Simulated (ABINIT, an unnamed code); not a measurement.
# How the form of the self-energy moves the gap of HgO (P3_221)

Wanted: the gap of HgO (P3_221) under several approximations, with cost.

Program: ABINIT 10.8.3. Level of theory: PBEsol and many-body steps on it, plane waves. Results are calculated unless marked as measured.

**1. The structure**

Symmetry: P3_221, No. 154, trigonal system. Conventional cell: a = 3.747 Å, b = 3.747 Å, c = 8.899 Å, α = 90.00°, β = 90.00°, γ = 120.00°. Nearest to Hg lie 2 O at 2.07 Å. Nearest to O lie 2 Hg at 2.07 Å. Farther neighbours and most contacts between anions are not listed.

The cell and positions are those that the Materials Project relaxed with its own functionals (PBE, PBE+U or r2SCAN), kept fixed. Spin-orbit coupling is left out unless a step names it.

**2. Empty states on the mesh, 3×3×2 mesh, 398 bands**

This step: ABINIT 10.8.3; DFT, PBEsol, plane waves, norm-conserving pseudopotentials.

The sums over transitions need many empty states on a uniform mesh; this step solves for them.

run.abi reads:

```
acell 3*1.0 Angstrom
rprim 
  3.747305833896 0.000000000026 0.000000000000
  -1.873652916970 3.245262047891 0.000000000000
  0.000000000000 0.000000000000 8.899035000000
ntypat 2
znucl 80 8
natom 6
typat 1 1 1 2 2 2
xred 
  0.765327000000 0.765327000000 -0.000000000000
  0.234673000000 0.000000000000 0.666666666667
  0.000000000000 0.234673000000 0.333333333333
  0.444925000000 0.444925000000 0.500000000000
  0.555075000000 0.000000000000 0.166666666667
  0.000000000000 0.555075000000 0.833333333333
pp_dirpath "pseudos"
pseudos "Hg.upf, O.upf"
ecut 36
ngkpt 3 3 2
nshiftk 1
shiftk 0 0 0
kptopt 1
chksymbreak 0
iscf -2
irdden 1
istwfk *1
nband 398
nbdbuf 36
tolwfr 1e-09
nstep 60
prtvol 0
indata_prefix "in"
outdata_prefix "out"
tmpdata_prefix "tmp"
```

The run is started by

```sh
OMP_NUM_THREADS=1 mpirun -n 6 abinit run.abi > log
```

Numbers of over 12 decimals in the logs are rounded to 6 here.

The program printed:

```text
.Version 10.8.3 of ABINIT. v10.8.2 released Aug 2026.

 Symmetries : space group P3_2 2 1 (#154); Bravais hP (primitive hexag.)
[... echo of the input left out ...]
== DATASET  1 ==================================================================
-   mpi_nproc: 6, omp_nthreads: 1 (-1 if OMP is not activated)

--- !DatasetInfo
iteration_state: {dtset: 1, }
dimensions: {natom: 6, nkpt: 6, mband: 398, nsppol: 1, nspinor: 1, nspden: 1, mpw: 7581, }
cutoff_energies: {ecut:  36.0, pawecutdg:  -1.0, }
[...]
4.42570    4.43723    4.44461    4.44461    4.45514    4.45514    4.48572    4.48576
   4.48722    4.48832    4.51289    4.51317    4.52581    4.52885    4.52983    4.53283
   4.53801    4.53851    4.56760    4.57571    4.58204    4.58852
 prteigrs : prtvol=0 or 1, do not print more k-points.

== END DATASET(S) ==============================================================
================================================================================

 -outvars: echo values of variables after computation  --------
            nband         398
             nkpt           6
          spgroup         154
 [... the other variables as echoed above ...]

 Calculation completed.
```

Elapsed: 5.4 min, on 6 MPI ranks of AMD EPYC 7R43, shared host; peak memory 0.83 GiB; 32 min of CPU time.

Numbers from this step:

```
gap                                                           : 1.315 eV
k of the valence top                                          : 0, 0, 0.5
k of the conduction bottom                                    : 0, 0, 0
least direct gap                                              : 1.321 eV
k points computed                                             : 6
lowest point of the top converged band, above the valence top : 112.1841 eV
```

On this mesh the gap is 1.315 eV.

The density comes from a self-consistent run that is not shown.

**3. Screening, 3×3×2 mesh, 170 bands, screening to 141.5 eV**

The RPA dielectric matrix is built and inverted for each q.

This step: RPA screening on PBEsol, plane waves, norm-conserving pseudopotentials.

Edit run.abi of step 2 so:

```diff
@@ -24,10 +24,11 @@
 chksymbreak 0
-iscf -2
-irdden 1
 istwfk *1
-nband 398
-nbdbuf 36
-tolwfr 1e-09
-nstep 60
-prtvol 0
+occopt 1
+irdwfk 1
+optdriver 3
+nband 170
+ecuteps 5.2
+inclvkb 2
+awtr 1
+symchi 1
 indata_prefix "in"
```

The run is started by

```sh
OMP_NUM_THREADS=1 mpirun -n 8 abinit run.abi > log
```

The program printed:

```text
.Version 10.8.3 of ABINIT. v10.8.2 released Aug 2026.

 Symmetries : space group P3_2 2 1 (#154); Bravais hP (primitive hexag.)
[... echo of the input left out ...]
== DATASET  1 ==================================================================
-   mpi_nproc: 8, omp_nthreads: 1 (-1 if OMP is not activated)

--- !DatasetInfo
iteration_state: {dtset: 1, }
dimensions: {natom: 6, nkpt: 6, mband: 170, nsppol: 1, nspinor: 1, nspden: 1, mpw: 7581, }
cutoff_energies: {ecut:  36.0, pawecutdg:  -1.0, }
electrons: {nelect:   7.80000000E+01, charge:   0.00000000E+00, occopt:   1.00000000E+00, tsmear:   1.00000000E-02, }

 SCREENING: Calculation of the susceptibility and dielectric matrices

 Based on a program developped by R.W. Godby, V. Olevano, G. Onida, and L. Reining.
 Incorporated in ABINIT by V. Olevano, G.-M. Rignanese, and M. Torrent.
.Using double precision arithmetic ; gwpc =  8

[... cell and pseudopotentials left out ...]
--------------------------------------------------------------------------------

 ==== K-mesh for the wavefunctions ====
 Number of points in the irreducible wedge :     6
[... list of points left out ...]
 Together with  6 symmetry operations and time-reversal symmetry
 yields    18 points in the full Brillouin Zone.

 ==== Q-mesh for the screening function ====
 Number of points in the irreducible wedge :     6
[... list of points left out ...]
 Together with  6 symmetry operations and time-reversal symmetry
 yields    18 points in the full Brillouin Zone.

 setmesh: FFT mesh size selected  =    25x   25x   72
          total number of points  =        45000

 vcoul_init : cutoff-mode = AUXILIARY_FUNCTION
 q-points for optical limit:   1
     1)      0.000010    0.000020    0.000030

- screening: taking advantage of time-reversal symmetry
- Maximum band index for partially occupied states nbvw = 39
- Remaining bands to be divided among processors   nbcw = 131
- Number of bands treated by each node ~16

 Number of electrons calculated from density =   78.0000; Expected =   78.0000
 average of density, n =  0.106804
 r_s =    1.3075
 omega_plasma =   31.5245 [eV]

 calculating chi0 at frequencies [eV] :
  1    0.000000E+00    0.000000E+00
  2    0.000000E+00    3.152453E+01

--------------------------------------------------------------------------------
  q-point number  1        q = ( 0.000000, 0.000000, 0.000000) [r.l.u.]
--------------------------------------------------------------------------------
[... chi0 elements left out ...]
 For q-point:  0.000010 0.000020 0.000030
  dielectric constant =   5.2130
  dielectric constant without local fields =   6.2951

  Average fulfillment of the sum rule on Im[epsilon] for q-point    1 :     65.98  [%]
[... wings left out ...]
  q-point number  2        q = ( 0.333333, 0.000000, 0.000000) [r.l.u.]
--------------------------------------------------------------------------------
[... chi0 elements left out ...]
  Average fulfillment of the sum rule on Im[epsilon] for q-point    2 :     67.03  [%]

 [... 4 further q-points ...]
```

Wall time 85 s (8 MPI ranks); peak memory 3.1 GiB.

Numbers from this step:

```
ε∞ with local fields, on this mesh, along the program's q direction : 5.213
the same without local fields                                       : 6.295
plasma frequency                                                    : 31.52 eV
plane waves in the screening matrix                                 : 425
```

Local fields lower ε∞ by 17 %. On a Γ-centred mesh this coarse the value itself is usually too large, while a short band sum pulls it down.

**4. G0W0, Godby-Needs plasmon pole**

The self-energy is evaluated for the states that the input lists, and the levels follow from it, in one-shot runs by the linearised quasiparticle equation.

This step: G0W0 on PBEsol, plane waves, norm-conserving pseudopotentials.

Edit run.abi of step 3 so:

```diff
@@ -27,8 +27,17 @@
 irdwfk 1
-optdriver 3
+optdriver 4
 nband 170
+gwcalctyp 0
+ecutsigx 36
+symsigma 1
+nkptgw 2
+kptgw 
+  0.0000000000 0.0000000000 0.5000000000
+  0.0000000000 0.0000000000 0.0000000000
+bdgw 
+  38 41
+  38 42
 ecuteps 5.2
-inclvkb 2
-awtr 1
-symchi 1
+irdscr 1
+ppmodel 1
 indata_prefix "in"
```

The program printed:

```text
.Version 10.8.3 of ABINIT. v10.8.2 released Aug 2026.

 Symmetries : space group P3_2 2 1 (#154); Bravais hP (primitive hexag.)
[... echo of the input left out ...]
== DATASET  1 ==================================================================
-   mpi_nproc: 8, omp_nthreads: 1 (-1 if OMP is not activated)

--- !DatasetInfo
iteration_state: {dtset: 1, }
dimensions: {natom: 6, nkpt: 6, mband: 170, nsppol: 1, nspinor: 1, nspden: 1, mpw: 7581, }
cutoff_energies: {ecut:  36.0, pawecutdg:  -1.0, }
electrons: {nelect:   7.80000000E+01, charge:   0.00000000E+00, occopt:   1.00000000E+00, tsmear:   1.00000000E-02, }

 SIGMA: Calculation of the GW corrections

 Based on a program developped by R.W. Godby, V. Olevano, G. Onida, and L. Reining.
 Incorporated in ABINIT by V. Olevano, G.-M. Rignanese, and M. Torrent.
.Using double precision arithmetic ; gwpc =  8

[... cell and pseudopotentials left out ...]
--------------------------------------------------------------------------------

 ==== K-mesh for the wavefunctions ====
 Number of points in the irreducible wedge :     6
[... list of points left out ...]
 Together with  6 symmetry operations and time-reversal symmetry
 yields    18 points in the full Brillouin Zone.

 ==== Q-mesh for screening function ====
 Number of points in the irreducible wedge :     6
[... list of points left out ...]
 Together with  6 symmetry operations and time-reversal symmetry
 yields    18 points in the full Brillouin Zone.

 vcoul_init : cutoff-mode = AUXILIARY_FUNCTION
 q-points for optical limit:   1
     1)      0.000010    0.000020    0.000030
 setmesh: FFT mesh size selected  =    36x   36x   96
          total number of points  =       124416

 Number of electrons calculated from density =   78.0000; Expected =   78.0000
 average of density, n =  0.106804
 r_s =    1.3075
 omega_plasma =   31.5245 [eV]

 === KS Band Gaps ===
  >>>> For spin  1
   Minimum direct gap =   1.3208 [eV], located at k-point      :   0.0000  0.0000  0.0000
   Fundamental gap    =   1.3155 [eV], Top of valence bands at :   0.0000  0.0000  0.5000
                                       Bottom of conduction at :   0.0000  0.0000  0.0000
 SIGMA fundamental parameters:
 PLASMON POLE MODEL  1
 number of plane-waves for SigmaX                 7581
 number of plane-waves for SigmaC and W            425
 number of plane-waves for wavefunctions          7581
 number of bands                                   170
 number of independent spin polarizations            1
 number of spinorial components                      1
 number of k-points in IBZ                           6
 number of q-points in IBZ                           6
 number of symmetry operations                       6
 number of k-points in BZ                           18
 number of q-points in BZ                           18
 number of frequencies for dSigma/dE                 9
 frequency step for dSigma/dE [eV]                0.25
 number of omega for Sigma on real axis              0
 max omega for Sigma on real axis  [eV]           0.00
 zcut for avoiding poles [eV]                     0.10

 EPSILON^-1 parameters (SCR file):
 dimension of the eps^-1 matrix on file            425
 dimension of the eps^-1 matrix used               425
 number of plane-waves for wavefunctions          7581
 number of bands                                   170
 number of q-points in IBZ                           6
 number of frequencies                               2
 number of real frequencies                          1
 number of imag frequencies                          1

 matrix elements of self-energy operator (all in [eV])

 Perturbative Calculation

--- !SelfEnergy_ee
iteration_state: {dtset: 1, }
kpoint     : [   0.000,    0.000,    0.500, ]
spin       : 1
KS_gap     :    1.973
QP_gap     :    3.108
Delta_QP_KS:    1.135
data: !SigmaeeData |
     Band     E0 <VxcDFT>   SigX SigC(E0)      Z dSigC/dE  Sig(E)    E-E0       E
       38   4.492 -20.062 -24.867   4.977   0.769  -0.300 -19.930   0.132   4.624
       39   4.492 -20.062 -24.867   4.977   0.769  -0.300 -19.930   0.132   4.624
       40   6.464 -19.221 -16.081  -1.562   0.803  -0.245 -17.954   1.268   7.732
       41   6.464 -19.221 -16.081  -1.562   0.803  -0.245 -17.954   1.268   7.732

--- !SelfEnergy_ee
iteration_state: {dtset: 1, }
kpoint     : [   0.000,    0.000,    0.000, ]
spin       : 1
KS_gap     :    1.321
QP_gap     :    2.365
Delta_QP_KS:    1.044
data: !SigmaeeData |
     Band     E0 <VxcDFT>   SigX SigC(E0)      Z dSigC/dE  Sig(E)    E-E0       E
       38   4.486 -20.395 -25.203   5.008   0.769  -0.300 -20.241   0.154   4.641
       39   4.486 -20.395 -25.203   5.008   0.769  -0.300 -20.241   0.154   4.641
       40   5.807 -20.268 -18.069  -0.698   0.798  -0.253 -19.069   1.199   7.006
       41   7.910 -16.671 -12.563  -2.607   0.812  -0.231 -15.452   1.219   9.129
       42   7.910 -16.671 -12.563  -2.607   0.812  -0.231 -15.452   1.219   9.129

== END DATASET(S) ==============================================================
================================================================================

 -outvars: echo values of variables after computation  --------
           etotal      0.0000000000E+00
            nband         170
             nkpt           6
          spgroup         154
 [... the other variables as echoed above ...]

 Calculation completed.
```

It took 17 s on 8 MPI ranks; peak memory 2.1 GiB; 2.1 min of CPU time.

This step gave:

```
G0W0 gap on the points computed              : 2.365 eV
starting gap on the mesh                     : 1.315 eV
k of the valence top                         : 0, 0, 0
k of the conduction bottom                   : 0, 0, 0
Z at the valence top                         : 0.769
Z at the conduction bottom                   : 0.798
least direct G0W0 gap on the computed points : 2.365 eV
```

The gap on the mesh goes from 1.32 eV to 2.37 eV, a correction of +1.05 eV.

**5. G0W0, Engel-Farid plasmon pole**

Edit run.abi of step 4 so:

```diff
@@ -41,3 +41,3 @@
 irdscr 1
-ppmodel 1
+ppmodel 4
 indata_prefix "in"
```

The program printed:

```text
.Version 10.8.3 of ABINIT. v10.8.2 released Aug 2026.

 Symmetries : space group P3_2 2 1 (#154); Bravais hP (primitive hexag.)
[... echo of the input left out ...]
== DATASET  1 ==================================================================
-   mpi_nproc: 8, omp_nthreads: 1 (-1 if OMP is not activated)

--- !DatasetInfo
iteration_state: {dtset: 1, }
dimensions: {natom: 6, nkpt: 6, mband: 170, nsppol: 1, nspinor: 1, nspden: 1, mpw: 7581, }
cutoff_energies: {ecut:  36.0, pawecutdg:  -1.0, }
electrons: {nelect:   7.80000000E+01, charge:   0.00000000E+00, occopt:   1.00000000E+00, tsmear:   1.00000000E-02, }

 SIGMA: Calculation of the GW corrections

 Based on a program developped by R.W. Godby, V. Olevano, G. Onida, and L. Reining.
 Incorporated in ABINIT by V. Olevano, G.-M. Rignanese, and M. Torrent.
.Using double precision arithmetic ; gwpc =  8

[... cell and pseudopotentials left out ...]
--------------------------------------------------------------------------------

 ==== K-mesh for the wavefunctions ====
 Number of points in the irreducible wedge :     6
[... list of points left out ...]
 Together with  6 symmetry operations and time-reversal symmetry
 yields    18 points in the full Brillouin Zone.

 ==== Q-mesh for screening function ====
 Number of points in the irreducible wedge :     6
[... list of points left out ...]
 Together with  6 symmetry operations and time-reversal symmetry
 yields    18 points in the full Brillouin Zone.

 vcoul_init : cutoff-mode = AUXILIARY_FUNCTION
 q-points for optical limit:   1
     1)      0.000010    0.000020    0.000030
 setmesh: FFT mesh size selected  =    36x   36x   96
          total number of points  =       124416

 Number of electrons calculated from density =   78.0000; Expected =   78.0000
[...]
number of omega for Sigma on real axis              0
 max omega for Sigma on real axis  [eV]           0.00
 zcut for avoiding poles [eV]                     0.10

 EPSILON^-1 parameters (SCR file):
 dimension of the eps^-1 matrix on file            425
 dimension of the eps^-1 matrix used               425
 number of plane-waves for wavefunctions          7581
 number of bands                                   170
 number of q-points in IBZ                           6
 number of frequencies                               2
 number of real frequencies                          1
 number of imag frequencies                          1

 matrix elements of self-energy operator (all in [eV])

 Perturbative Calculation

--- !SelfEnergy_ee
iteration_state: {dtset: 1, }
kpoint     : [   0.000,    0.000,    0.500, ]
spin       : 1
KS_gap     :    1.973
QP_gap     :    3.172
Delta_QP_KS:    1.199
data: !SigmaeeData |
     Band     E0 <VxcDFT>   SigX SigC(E0)      Z dSigC/dE  Sig(E)    E-E0       E
       38   4.492 -20.062 -24.867   4.892   0.778  -0.286 -19.994   0.068   4.559
       39   4.492 -20.062 -24.867   4.892   0.778  -0.286 -19.994   0.068   4.559
       40   6.464 -19.221 -16.081  -1.577   0.811  -0.234 -17.954   1.267   7.731
[...]
--- !SelfEnergy_ee
iteration_state: {dtset: 1, }
kpoint     : [   0.000,    0.000,    0.000, ]
spin       : 1
KS_gap     :    1.321
QP_gap     :    2.427
Delta_QP_KS:    1.107
data: !SigmaeeData |
     Band     E0 <VxcDFT>   SigX SigC(E0)      Z dSigC/dE  Sig(E)    E-E0       E
[...]
41   7.910 -16.671 -12.563  -2.635   0.819  -0.221 -15.464   1.207   9.117
       42   7.910 -16.671 -12.563  -2.635   0.819  -0.221 -15.464   1.207   9.117

== END DATASET(S) ==============================================================
================================================================================

 -outvars: echo values of variables after computation  --------
           etotal      0.0000000000E+00
            nband         170
             nkpt           6
          spgroup         154
 [... the other variables as echoed above ...]

 Calculation completed.
```

The job ended after 11 s (8 MPI ranks; peak memory 1.9 GiB).

Numbers from this step:

| Item | Value |
| --- | --- |
| G0W0 gap on the points computed | 2.428 eV |
| starting gap on the mesh | 1.315 eV |
| k of the valence top | 0, 0, 0 |
| k of the conduction bottom | 0, 0, 0 |
| Z at the valence top | 0.777 |
| Z at the conduction bottom | 0.805 |
| least direct G0W0 gap on the computed points | 2.428 eV |

Against G0W0 in ABINIT (3×3×2 mesh, 170 bands, screening to 141.5 eV, Godby-Needs plasmon pole), the gap moves by +0.063 eV.

(Continued in part 2 of 2.)

[Paths, hosts, dates, memory and timing lines, banners, echoed tables and standing remarks are left out of the program output.]

[Logs are printed without paths, hosts, clocks, repeated set-up lines and the standing remarks that a program may print on its own settings, such as how far it seeks lower states.]

[Runs of the session that timed out or met a known fault of the program may be left out.]

[Hosts, paths, dates, database ids (printed as entryN), source tags and the programs' standing remarks are cut or masked in the printed files.]

[G0W0 gaps are taken among the corrected bands and points alone; a level outside them can change the order at an edge.]

[Where the unnamed code stands beside ABINIT at settings called matched, ABINIT's density can come from a denser mesh and the files from another edition; pairs whose starting gaps differed by over 0.03 eV were left out, so agreement reads better than it is.]
